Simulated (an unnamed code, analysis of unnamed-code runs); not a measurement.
## A hop of O in LaScO3 (Pnma), charge 0

How high is the barrier when O changes place in LaScO3 (Pnma)? The case: V_O hop (3.0 Å), charge 0, in a cell of 40 host atoms with 1 O taken out.

Main program and level: unnamed code; plane-wave PAW DFT, PBE; nudged elastic band between two relaxed defect structures.

Report form: the programs' logs are mostly left out.

### 1. The structure

The cell holds 39 atoms: 8 La, 8 Sc and 23 O. Its edges and angles: a = 9.939 Å, b = 8.156 Å, c = 10.018 Å, α = 65.4°, β = 48.2°, γ = 66.4°. It derives from LaScO3 (space group Pnma). Nearest the centre at fractional (0.648, 0.398, 0.352): Sc10 at 1.48 Å, O34 at 1.51 Å, La2 at 2.37 Å, O18 at 2.53 Å, O24 at 2.65 Å, La7 at 2.69 Å, O28 at 2.83 Å, Sc12 at 2.97 Å.

The cell's shortest repeat is 8.2 Å.

### 2. Relaxation of the start point, charge 0

A barrier is counted from a minimum, so both ends are relaxed first. Small random displacements break the symmetry of the ideal sites, so that the defect can distort if it gains by it.

Contents of q0.start/input.yaml:

```yaml
crystal:
  lattice:
    - [0.0, 8.14383348, 5.69789441]
    - [5.83496955, 0.0, 5.69789441]
    - [5.83496955, 8.14383348, 0.0]
  atoms:
    - { symbol: La, position: [0.15377151, 0.85806603, 0.09622849] }
    - { symbol: La, position: [0.65377151, 0.35806603, 0.59622849] }
    - { symbol: La, position: [0.35806603, 0.15377151, 0.39193397] }
    - { symbol: La, position: [0.85806603, 0.65377151, 0.89193397] }
    - { symbol: La, position: [0.14193397, 0.34622849, 0.10806603] }
    - { symbol: La, position: [0.64193397, 0.84622849, 0.60806603] }
    - { symbol: La, position: [0.34622849, 0.64193397, 0.40377151] }
    - { symbol: La, position: [0.84622849, 0.14193397, 0.90377151] }
[... 27 atom lines left out ...]
    - { symbol: O, position: [0.22317641, 0.98035258, 0.22297996] }
    - { symbol: O, position: [0.72317641, 0.48035258, 0.72297996] }
    - { symbol: O, position: [0.48035258, 0.22317641, 0.07349104] }
    - { symbol: O, position: [0.98035258, 0.72317641, 0.57349104] }
basis:
  ecutwfc: 420
  xc_grid: 2
hamiltonian:
  xc: pbe
kpoints:
  mp_grid: { grid: [1, 1, 1] }
scf:
  occupations: { method: fixed }
  max_iter: 80
output:
  forces: true
relax:
  f_tol: 0.02
  max_steps: 70
  random_displacement: { amplitude: 0.03, seed: 8801 }
```

The run is started by

```bash
$ dft run input.yaml --threads 4 --pin off --max-ram 7536MiB --backend cpu --events-out ev --progress --plain --runs-dir out
```

Elapsed: 15 s, on 4 threads of Arm Neoverse V1, shared host; peak memory 0.75 GiB; 57 s of CPU time.

Relaxation path:

```csv
step,energy less that of the first step (eV),largest force component (eV/Å)
1,0.0000,0.6958
2,0.1953,1.2524
3,-0.2126,0.4498
4,-0.2411,0.0557
5,-0.2430,0.0399
6,-0.2438,0.0082
```

Relaxation step 2 was tried and not accepted.

The atoms that moved most (Å, from the sites as typed, ahead of the random displacement, the mean shift of all atoms taken out):

```csv
atom,dx,dy,dz,length
O25,-0.048,-0.045,0.048,0.081
Sc11,-0.010,0.014,-0.047,0.050
La6,0.018,-0.042,0.012,0.047
O31,-0.030,0.011,0.029,0.043
O28,0.019,0.034,0.017,0.043
Sc10,-0.028,0.029,0.010,0.042
O23,0.030,-0.001,-0.027,0.040
La7,0.030,-0.022,-0.010,0.038
```

Final coordinates:

```xyz
39
Lattice="0.0000 8.1438 5.6979 5.8350 0.0000 5.6979 5.8350 8.1438 0.0000" Properties=species:S:1:pos:R:3 pbc="T T T"
La    5.5510    2.0493    5.7574
La    5.5787   10.1718    5.7719
La    3.1614    6.0782    2.9018
La    9.0138   14.2547    8.6176
La    2.6516    2.0548    2.7766
La    8.5028   10.1371    8.4897
La    6.1305    6.0853    5.6185
La    6.1061   14.2410    5.6235
Sc    8.7504    8.1393    5.6814
Sc    2.8884    8.1722    5.7059
Sc    5.8238    8.1566    2.8007
Sc    5.8329    8.1434    8.5393
Sc    5.8445    4.0761    2.8449
Sc   -0.0066    4.0659    2.8431
Sc    2.9271    4.0703   -0.0097
Sc    2.9201    4.0818    5.7093
O     8.9670   10.1810    5.1066
O     3.1104   10.1764    5.1437
O     5.6178    6.1148    2.2873
O     5.6291    6.1072    7.9619
O     6.0367   10.1741    3.4092
O     6.0396   10.1853    9.1313
O     8.5766    6.1056    6.2453
O     2.7359    6.1042    6.2683
O     7.5170    7.6598    4.0551
O     1.7482    7.6911    4.0003
O     1.1949    0.4076    1.1740
O     7.0389    8.6159    6.8732
O     4.6598    4.5382    4.5525
O     4.6519   12.6700    4.5371
O     4.0728    3.6437    1.7170
O     9.9281   11.7407    7.3927
O     9.9323    8.5802    7.3897
O     4.1111    8.6039    7.3800
O    10.4941   15.8449   10.2372
O     7.0037    3.6267    6.8340
O     6.9984   11.7978    6.8411
O     1.7246    4.5025    4.0075
O     7.5702   12.6779    9.7021
```

Neighbours of O34 at the end:

```csv
atom,distance (Å)
Sc10,2.117
Sc12,2.126
La5,2.423
La2,2.683
O18,2.911
La4,2.935
O27,2.961
O28,2.971
O20,2.979
```

Numbers from this step:

| Quantity | Value |
| --- | --- |
| free energy | -80214.9024 eV |
| largest move from the ideal geometry of this structure, a common shift of the far atoms taken out | 0.08298 Å |

The relaxation gained 0.244 eV and ended with a largest force component of 0.0082 eV/Å.

### 3. Relaxation of the end point, charge 0

The end point is relaxed in the same cell and settings, so that the two energies compare.

Contents of q0.end/input.yaml:

```yaml
crystal:
  lattice:
    - [0.0, 8.14383348, 5.69789441]
    - [5.83496955, 0.0, 5.69789441]
    - [5.83496955, 8.14383348, 0.0]
  atoms:
    - { symbol: La, position: [0.15377151, 0.85806603, 0.09622849] }
    - { symbol: La, position: [0.65377151, 0.35806603, 0.59622849] }
[... 4 atom lines left out ...]
    - { symbol: La, position: [0.34622849, 0.64193397, 0.40377151] }
[... 2 atom lines left out ...]
    - { symbol: Sc, position: [0.75, 0.25, 0.25] }
    - { symbol: Sc, position: [0.25, 0.25, 0.75] }
    - { symbol: Sc, position: [0.75, 0.75, 0.25] }
[... 5 atom lines left out ...]
    - { symbol: O, position: [0.80693376, 0.09194801, 0.44306624] }
[... 1 atom line left out ...]
    - { symbol: O, position: [0.59194801, 0.80693376, 0.15805199] }
[... 3 atom lines left out ...]
    - { symbol: O, position: [0.69306624, 0.40805199, 0.05693376] }
[... 1 atom line left out ...]
    - { symbol: O, position: [0.67650896, 0.02702004, 0.26964742] }
    - { symbol: O, position: [0.02702004, 0.17650896, 0.02682359] }
    - { symbol: O, position: [0.52702004, 0.67650896, 0.52682359] }
[... 5 atom lines left out ...]
    - { symbol: O, position: [0.473288, 0.323091, 0.473187] }
[... 4 atom lines left out ...]
    - { symbol: O, position: [0.98035258, 0.72317641, 0.57349104] }
basis:
  ecutwfc: 420
  xc_grid: 2
hamiltonian:
  xc: pbe
kpoints:
  mp_grid: { grid: [1, 1, 1] }
scf:
  occupations: { method: fixed }
  max_iter: 80
output:
  forces: true
relax:
  f_tol: 0.02
  max_steps: 70
  random_displacement: { amplitude: 0.03, seed: 8801 }
```

Run time: 15 s. Hardware: 4 threads; peak memory 0.76 GiB; 56 s of CPU time.

Relaxation path:

```csv
step,energy less that of the first step (eV),largest force component (eV/Å)
1,0.0000,0.6248
2,-0.0067,1.2375
3,-0.2357,0.2077
4,-0.2654,0.1776
5,-0.2772,0.0269
6,-0.2780,0.0091
```

The atoms that moved most (Å, from the sites as typed, ahead of the random displacement, the mean shift of all atoms taken out):

```csv
atom,dx,dy,dz,length
O27,0.050,0.047,0.051,0.085
Sc10,0.010,-0.013,-0.046,0.049
La7,-0.018,0.041,0.012,0.046
O25,-0.019,-0.035,0.018,0.043
Sc12,0.027,-0.029,0.010,0.041
O30,0.028,-0.010,0.028,0.041
O21,-0.030,0.002,-0.027,0.040
La5,-0.031,0.023,-0.011,0.040
```

Neighbours of O34 at the end:

```csv
atom,distance (Å)
Sc10,2.095
Sc11,2.122
La7,2.385
La3,2.720
La2,2.929
O25,2.939
O19,2.952
O18,2.954
O26,2.979
```

Numbers from this step:

* free energy: -80214.9023 eV
* largest move from the ideal geometry of this structure, a common shift of the far atoms taken out: 0.08651 Å

The relaxation gained 0.278 eV and ended with a largest force component of 0.0091 eV/Å. The end lies within 1 meV of the start.

### 4. Nudged elastic band, charge 0

3 movable images are laid between the ends on a pair-potential path, which keeps atoms from colliding in the first guess. Each image feels the true force across the path and a spring force along it. The highest image is set to climb to the top of the path.

This step: plane-wave PAW DFT, PBE; nudged elastic band between two relaxed defect structures.

Contents of q0.neb/input.yaml:

```yaml
crystal:
  lattice:
    - [0.0, 8.14383348, 5.69789441]
    - [5.83496955, 0.0, 5.69789441]
    - [5.83496955, 8.14383348, 0.0]
  atoms:
    - { symbol: La, position: [0.15537901, 0.85507269, 0.09625667] }
    - { symbol: La, position: [0.65296452, 0.36002892, 0.59604843] }
    - { symbol: La, position: [0.35691235, 0.15236328, 0.3894442] }
    - { symbol: La, position: [0.85900572, 0.65342015, 0.89136381] }
    - { symbol: La, position: [0.14259238, 0.34470617, 0.10971888] }
    - { symbol: La, position: [0.63875976, 0.8512202, 0.60599484] }
    - { symbol: La, position: [0.34133159, 0.64474062, 0.40590145] }
    - { symbol: La, position: [0.84457784, 0.14237329, 0.90410171] }
    - { symbol: Sc, position: [0.24844778, 0.74864938, 0.75099028] }
    - { symbol: Sc, position: [0.75493676, 0.24647563, 0.24854415] }
    - { symbol: Sc, position: [0.24750483, 0.2440231, 0.7540669] }
    - { symbol: Sc, position: [0.74949304, 0.74919016, 0.25045928] }
    - { symbol: Sc, position: [-0.00091303, 0.50020732, 0.50142218] }
    - { symbol: Sc, position: [0.49968824, -0.00070734, -0.00042953] }
    - { symbol: Sc, position: [-0.00176932, 6.658e-05, 0.5015749] }
    - { symbol: Sc, position: [0.50137841, 0.50061838, -0.00016259] }
    - { symbol: O, position: [0.30480537, 0.5914291, 0.94533773] }
    - { symbol: O, position: [0.80962591, 0.09310541, 0.43996305] }
    - { symbol: O, position: [0.09475024, 0.30668691, 0.65609688] }
    - { symbol: O, position: [0.5912638, 0.80607124, 0.15865098] }
    - { symbol: O, position: [0.4065231, 0.19179825, 0.84278269] }
    - { symbol: O, position: [0.90908403, 0.69348458, 0.34159081] }
    - { symbol: O, position: [0.18797439, 0.90810574, 0.56175231] }
    - { symbol: O, position: [0.69038967, 0.40972521, 0.05915445] }
    - { symbol: O, position: [0.18198821, 0.52970344, 0.75857212] }
    - { symbol: O, position: [0.67343587, 0.02863225, 0.27096728] }
    - { symbol: O, position: [0.02565199, 0.18038819, 0.02439429] }
    - { symbol: O, position: [0.52894602, 0.67732075, 0.52901477] }
    - { symbol: O, position: [0.27881886, 0.52015341, 0.27844326] }
    - { symbol: O, position: [0.77739667, 0.0188734, 0.77837832] }
    - { symbol: O, position: [0.0253792, 0.27595345, 0.42204347] }
    - { symbol: O, position: [0.51881318, 0.77862527, 0.9228583] }
    - { symbol: O, position: [0.3241527, 0.97276589, 0.72943393] }
    - { symbol: O, position: [0.82357651, 0.47163932, 0.2329168] }
    - { symbol: O, position: [0.9719074, 0.82475688, 0.97371903] }
    - { symbol: O, position: [0.22221355, 0.97718217, 0.22311898] }
    - { symbol: O, position: [0.72496317, 0.47567895, 0.72371727] }
    - { symbol: O, position: [0.48032421, 0.22301446, 0.07255135] }
    - { symbol: O, position: [0.98105779, 0.72169196, 0.57569419] }
basis:
  ecutwfc: 420
  xc_grid: 2
hamiltonian:
  xc: pbe
kpoints:
  mp_grid: { grid: [1, 1, 1] }
scf:
  occupations: { method: fixed }
  max_iter: 80
output:
  forces: true
neb:
  images: 3
  f_tol: 0.05
  climbing: true
  initial_path: idpp
  max_iterations: 45
  order_check: false
  final_atoms:
    - { symbol: La, position: [0.15381594, 0.85844346, 0.09644382] }
    - { symbol: La, position: [0.65267661, 0.35627431, 0.6016882] }
[... 4 atom lines left out ...]
    - { symbol: La, position: [0.35145656, 0.63816431, 0.40446496] }
[... 2 atom lines left out ...]
    - { symbol: Sc, position: [0.74448391, 0.24690787, 0.25480476] }
    - { symbol: Sc, position: [0.24913348, 0.24784258, 0.752135] }
    - { symbol: Sc, position: [0.74691563, 0.75419796, 0.25038601] }
[... 5 atom lines left out ...]
    - { symbol: O, position: [0.8069286, 0.09413491, 0.44296065] }
[... 1 atom line left out ...]
    - { symbol: O, position: [0.59345392, 0.80885735, 0.15774906] }
[... 3 atom lines left out ...]
    - { symbol: O, position: [0.69219113, 0.40590856, 0.05917944] }
[... 1 atom line left out ...]
    - { symbol: O, position: [0.68096693, 0.02515285, 0.26968322] }
    - { symbol: O, position: [0.03028771, 0.18157594, 0.03024503] }
    - { symbol: O, position: [0.52899813, 0.67301794, 0.52731501] }
[... 5 atom lines left out ...]
    - { symbol: O, position: [0.47328013, 0.32340463, 0.47427127] }
[... 4 atom lines left out ...]
    - { symbol: O, position: [0.97636712, 0.72406975, 0.57601999] }
```

Run time: 1.7 min. Hardware: 4 threads; peak memory 1.8 GiB; 5.2 min of CPU time.

The path, image by image:

```csv
image,path (Å),energy (eV),"O34: x, y, z (Å)"
0,0.000,0.0000,"4.111, 8.604, 7.380"
1,0.934,0.5441,"4.584, 8.257, 6.795"
2,1.867,1.5118,"4.856, 8.023, 5.973"
3,2.671,0.6417,"4.858, 7.935, 5.199"
4,3.472,0.0000,"4.654, 7.717, 4.539"
```

This step gave:

* free energy: -80213.3905 eV
* barrier forward: 1.512 eV
* barrier backward: 1.512 eV
* end less start: 4.28e-5 eV
* hop length: 3.025 Å

Track of the atom that was set to move:

```csv
image,x (Å),y (Å),z (Å),nearest neighbour,distance (Å)
0,4.111,8.604,7.38,Sc,2.117
1,4.584,8.257,6.795,Sc,2.025
2,4.856,8.023,5.973,Sc,1.927
3,4.858,7.935,5.199,Sc,1.995
4,4.654,7.717,4.539,Sc,2.095
```

The band met its tolerance of 0.05 eV/Å after 9 iterations, with image 2 on top (the start counts as 0). O34, which moves farthest between the ends, has 2 Sc at 2.12 Å and 1 La at 2.42 Å nearest at the start and 1 Sc at 1.93 Å at the top.

### 5. Band with another choice: the other initial path

Another first guess tests whether the band finds the same path.

This step: plane-wave PAW DFT, PBE; nudged elastic band between two relaxed defect structures.

q0.try0/input.yaml, as its differences from q0.neb/input.yaml of step 4:

```diff
@@ -61,4 +61,4 @@
   climbing: true
-  initial_path: idpp
-  max_iterations: 45
+  initial_path: linear
+  max_iterations: 30
   order_check: false
```

Run time: 2 min. Hardware: 4 threads; peak memory 1.7 GiB; 5.9 min of CPU time.

The change under test: the other initial path; step limits can differ too, as the input shows.

Images along the path:

```csv
image,path (Å),energy (eV),"O34: x, y, z (Å)"
0,0.000,0.0000,"4.111, 8.604, 7.380"
1,0.929,0.5417,"4.580, 8.258, 6.796"
2,1.857,1.5113,"4.854, 8.025, 5.978"
3,2.660,0.6470,"4.856, 7.935, 5.204"
4,3.464,0.0000,"4.654, 7.717, 4.539"
```

Numbers from this step:

* free energy: -80213.3911 eV
* barrier forward: 1.511 eV
* barrier backward: 1.511 eV
* end less start: 4.28e-5 eV
* hop length: 3.025 Å

Track of the atom that was set to move:

```csv
image,x (Å),y (Å),z (Å),nearest neighbour,distance (Å)
0,4.111,8.604,7.38,Sc,2.117
1,4.58,8.258,6.796,Sc,2.024
2,4.854,8.025,5.978,Sc,1.93
3,4.856,7.935,5.204,Sc,1.994
4,4.654,7.717,4.539,Sc,2.095
```

This gives 1.511 eV against the band's 1.512 eV, in 10 iterations against 9.

### 6. Band with another choice: L-BFGS optimiser

Another optimiser is tried on the same band.

This step: plane-wave PAW DFT, PBE; nudged elastic band between two relaxed defect structures.

q0.try1/input.yaml, as its differences from q0.try0/input.yaml of step 5:

```diff
@@ -61,5 +61,6 @@
   climbing: true
-  initial_path: linear
+  initial_path: idpp
   max_iterations: 30
   order_check: false
+  optimiser: lbfgs
   final_atoms:
```

The job ended after 3.1 min (4 threads; peak memory 1.8 GiB).

The change under test: L-BFGS optimiser; step limits can differ too, as the input shows.

Images along the path:

```csv
image,path (Å),energy (eV),"O34: x, y, z (Å)"
0,0.000,0.0000,"4.111, 8.604, 7.380"
1,0.920,0.5457,"4.574, 8.256, 6.792"
2,1.841,1.5126,"4.845, 8.025, 5.977"
3,2.640,0.6471,"4.849, 7.935, 5.206"
4,3.439,0.0000,"4.654, 7.717, 4.539"
```

Read from the output:

```yaml
free_energy: -80213.3898 eV
barrier_forward: 1.513 eV
barrier_backward: 1.513 eV
end_less_start: 4.28e-5 eV
hop_length: 3.025 Å
```

Track of the atom that was set to move:

```csv
image,x (Å),y (Å),z (Å),nearest neighbour,distance (Å)
0,4.111,8.604,7.38,Sc,2.117
1,4.574,8.256,6.792,Sc,2.023
2,4.845,8.025,5.977,Sc,1.93
3,4.849,7.935,5.206,Sc,1.992
4,4.654,7.717,4.539,Sc,2.095
```

This gives 1.513 eV against the band's 1.512 eV, in 19 iterations against 9.

### 7. Summary of results

```json
{"barrier forward": "1.51 eV", "barrier backward": "1.51 eV", "end less start": "0.00 eV", "hop length": "3.03 Å", "band iterations, as the log counts them": "9"}
```

What this shows: The top of the band lies 1.51 eV above the start and 1.51 eV above the end. With an assumed prefactor of 1e13 per second it gives one hop a second along this one path at about 590 K; whether such hops link up through the crystal wasn't checked. At the top O34 stands 1.93 Å from its nearest Sc, 0.19 Å closer than at the start. The order of the top as a saddle was not checked for all atoms, so a bent path could be lower. Keep in mind: sampling at the zone centre alone can move energies of charged and open-shell states by tenths of an eV or more in cells of this size; periodic copies of the defect are only 8.2 Å apart; spin–orbit coupling, which can matter with heavy atoms, is left out.

[Logs are printed without paths, hosts, clocks, repeated set-up lines and the standing remarks that a program may print on its own settings, such as how far it seeks lower states.]

[Hosts, paths, dates, database ids (printed as entryN), source tags and the programs' standing remarks are cut or masked in the printed files.]
